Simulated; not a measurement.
## Moving the knobs of a GW run on Ta2O5 (Pmmm)

Aim: change settings of a G0W0 run on Ta2O5 (Pmmm) and see what moves.

Main program and level: unnamed code; G0W0 on LDA, plane waves, PAW; PAW set soft_1.

Most raw output is cut from this account.

## 1. Starting point

Symmetry: Pmmm, No. 47, orthorhombic system. Conventional cell: a = 3.677 Å, b = 3.897 Å, c = 6.217 Å, α = 90.00°, β = 90.00°, γ = 90.00°. Ta has 6 O at 1.95 to 2.15 Å nearest. Ta has 6 O at 1.84 to 2.00 Å nearest. Nearest to O lie 3 Ta at 2.00 to 2.15 Å. O has 2 Ta at 1.95 Å nearest. Nearest to O lie 2 Ta at 1.84 Å. Nearest to O lie 2 Ta at 1.95 Å. Farther neighbours and most contacts between anions are not listed.

Geometry: measured cell, ions relaxed with LDA. The runs that relaxed it are not among those shown. Spin-orbit coupling is left out unless a step names it.

## 2. The base run: 4×4×2 mesh, 202 empty bands, screening to 100 eV, PAW set soft_1 files

Now the one-shot GW correction: screening in the RPA, then the self-energy of the levels asked for. This step takes PAW set soft_1 files.

File input.yaml:

```yaml
crystal:
  lattice:
    - [3.677, 0.0, 0.0]
    - [0.0, 3.897, 0.0]
    - [0.0, 0.0, 6.217]
  atoms:
    - { symbol: Ta, position: [0.5, 0.0, 0.5] }
    - { symbol: Ta, position: [0.0, 0.0, 0.0] }
    - { symbol: O, position: [0.0, 0.0, 0.3219126261] }
    - { symbol: O, position: [0.0, 0.0, 0.6780873739] }
    - { symbol: O, position: [0.5, 0.5, 0.5] }
    - { symbol: O, position: [0.5, 0.0, 0.0] }
    - { symbol: O, position: [0.0, 0.5, 0.0] }
kpoints:
  mp_grid: { grid: [4, 4, 2] }
hamiltonian:
  xc: lda
  pseudopotentials: { kind: paw, paw: { folder: soft_1 }, xc_functional: pbe }
scf:
  occupations: { method: fixed }
gw:
  n_empty_bands: 202
  ecut_chi: 100
  qp_bands: [v2, c2]
  qp_kpoints: band_edges
  screening: { model: contour_deformation }
```

Command:

```console
$ dft run input.yaml --threads 3 --pin off --max-ram 92160MiB --backend cuda --events-out ev --progress --plain --runs-dir out --devices 1 --max-vram 13GiB
```

Wall time 36 s (1 × NVIDIA H100 80GB HBM3 (shared by 6 runs) with 3 threads of AMD EPYC 7R13 (Zen 3), shared host); peak memory 1.3 GiB; 70 s of CPU time.

This step gave:

```yaml
bands_summed: 230
rpa_eps_infinity_on_this_mesh_eigenvalues: 6.900, 7.476, 12.30
plane_waves_in_the_screening_matrix: 193
q_points_in_the_mesh: 32
g0w0_gap_on_the_mesh: 1.241 eV
k_of_the_valence_top: -0.5, -0.5, 0
k_of_the_conduction_bottom: -0.5, 0, 0
starting_gap_on_the_mesh: 0.1975 eV
z_at_the_valence_top: 0.6793
z_at_the_conduction_bottom: 0.7334
least_direct_g0w0_gap_on_the_computed_points: 1.389 eV
```

The gap on the mesh goes from 0.20 eV to 1.24 eV, a correction of +1.04 eV. Between the two edge states, bare exchange in place of the xc potential would open the gap by 10.70 eV, and correlation takes back 9.66 eV.

## 3. Variant: potentials

Other atomic data (norm-conserving) test the pseudisation: the cutoff goes from 420 to 1142.88 eV, with the same valence electrons.

This step: G0W0 on LDA, plane waves, norm-conserving pseudopotentials.

input.yaml: that of step 2 with these lines changed.

```diff
@@ -17,3 +17,3 @@
   xc: lda
-  pseudopotentials: { kind: paw, paw: { folder: soft_1 }, xc_functional: pbe }
+  pseudopotentials: { kind: nc }
 scf:
```

The job ended after 30 s (1 × NVIDIA H100 80GB HBM3 (shared by 6 runs) with 3 threads; peak memory 1.7 GiB).

The G0W0 gap on the mesh is 1.252 eV.

Against the base:

| setting | base | variant |
| --- | --- | --- |
| files | PAW set soft_1 | norm-conserving |

| quantity | variant | base |
| --- | --- | --- |
| starting gap on the mesh | 0.209 | 0.198 |
| G0W0 gap on the mesh | 1.252 | 1.241 |
| least direct G0W0 gap on the computed points | 1.404 | 1.389 |
| Z at the valence top | 0.686 | 0.679 |
| Z at the conduction bottom | 0.741 | 0.733 |

## 4. Variant: potentials

This step: G0W0 on LDA, plane waves, PAW.

input.yaml: that of step 3 with these lines changed.

```diff
@@ -17,3 +17,3 @@
   xc: lda
-  pseudopotentials: { kind: nc }
+  pseudopotentials: { kind: paw, source: dft }
 scf:
```

Wall time 33 s (1 × NVIDIA H100 80GB HBM3 (shared by 6 runs) with 3 threads); peak memory 1.7 GiB.

The G0W0 gap on the mesh is 1.230 eV.

Against the base:

| setting | base | variant |
| --- | --- | --- |
| files | PAW set soft_1 | hard PAW |

| quantity | variant | base |
| --- | --- | --- |
| starting gap on the mesh | 0.211 | 0.198 |
| G0W0 gap on the mesh | 1.230 | 1.241 |
| least direct G0W0 gap on the computed points | 1.375 | 1.389 |
| Z at the valence top | 0.686 | 0.679 |
| Z at the conduction bottom | 0.740 | 0.733 |

## 5. Variant: frequency model

A plasmon pole stands in for the full frequency dependence of the screening; this run shows what that costs in accuracy.

This step: G0W0 on LDA, plane waves, PAW; PAW set soft_1.

input.yaml: that of step 4 with these lines changed.

```diff
@@ -17,3 +17,3 @@
   xc: lda
-  pseudopotentials: { kind: paw, source: dft }
+  pseudopotentials: { kind: paw, paw: { folder: soft_1 }, xc_functional: pbe }
 scf:
@@ -25,2 +25,2 @@
   qp_kpoints: band_edges
-  screening: { model: contour_deformation }
+  screening: { model: godby_needs }
```

Wall time 36 s (1 × NVIDIA H100 80GB HBM3 (shared by 6 runs) with 3 threads); peak memory 1.3 GiB; 69 s of CPU time.

The G0W0 gap on the mesh is 1.187 eV.

Against the base:

| setting | base | variant |
| --- | --- | --- |
| frequency model | contour deformation | plasmon pole |

| quantity | variant | base |
| --- | --- | --- |
| starting gap on the mesh | 0.198 | 0.198 |
| G0W0 gap on the mesh | 1.187 | 1.241 |
| least direct G0W0 gap on the computed points | 1.365 | 1.389 |
| Z at the valence top | 0.766 | 0.679 |
| Z at the conduction bottom | 0.817 | 0.733 |

## 6. What came out

* base: 1.24 eV, 36 s
* potentials: 1.25 eV, 30 s
* potentials: 1.23 eV, 33 s
* frequency model: 1.19 eV, 36 s

**Reading.** Potentials: the gap moves by +0.01 eV (the plane-wave cutoff goes from 420 to 1142.88 eV). Potentials: the gap moves by −0.01 eV (the plane-wave cutoff goes from 420 to 930 eV). Frequency model: the gap moves by −0.05 eV. All runs here use a coarse mesh and modest cutoffs; they test settings and are not final values. The 4×4×2 mesh is coarse for this cell (its supercell is 12 Å along the shortest edge). The RPA ε∞ on it, from the LDA start, is 6.90, 7.48 and 12.30; such meshes misread the long-range screening, most where the gap is narrow. The many-body steps are scalar-relativistic: spin-orbit coupling is not in them.

[Paths, hosts, dates, memory and timing lines, banners, echoed tables and standing remarks are left out of the program output.]

[Logs are printed without paths, hosts, clocks, repeated set-up lines and the standing remarks that a program may print on its own settings, such as how far it seeks lower states.]

[Runs of the session that timed out or met a known fault of the program may be left out.]

[Cells called generated may have been cut or substituted from an entry of the Crystallography Open Database or the Materials Project.]

[Hosts, paths, dates, database ids (printed as entryN), source tags and the programs' standing remarks are cut or masked in the printed files.]
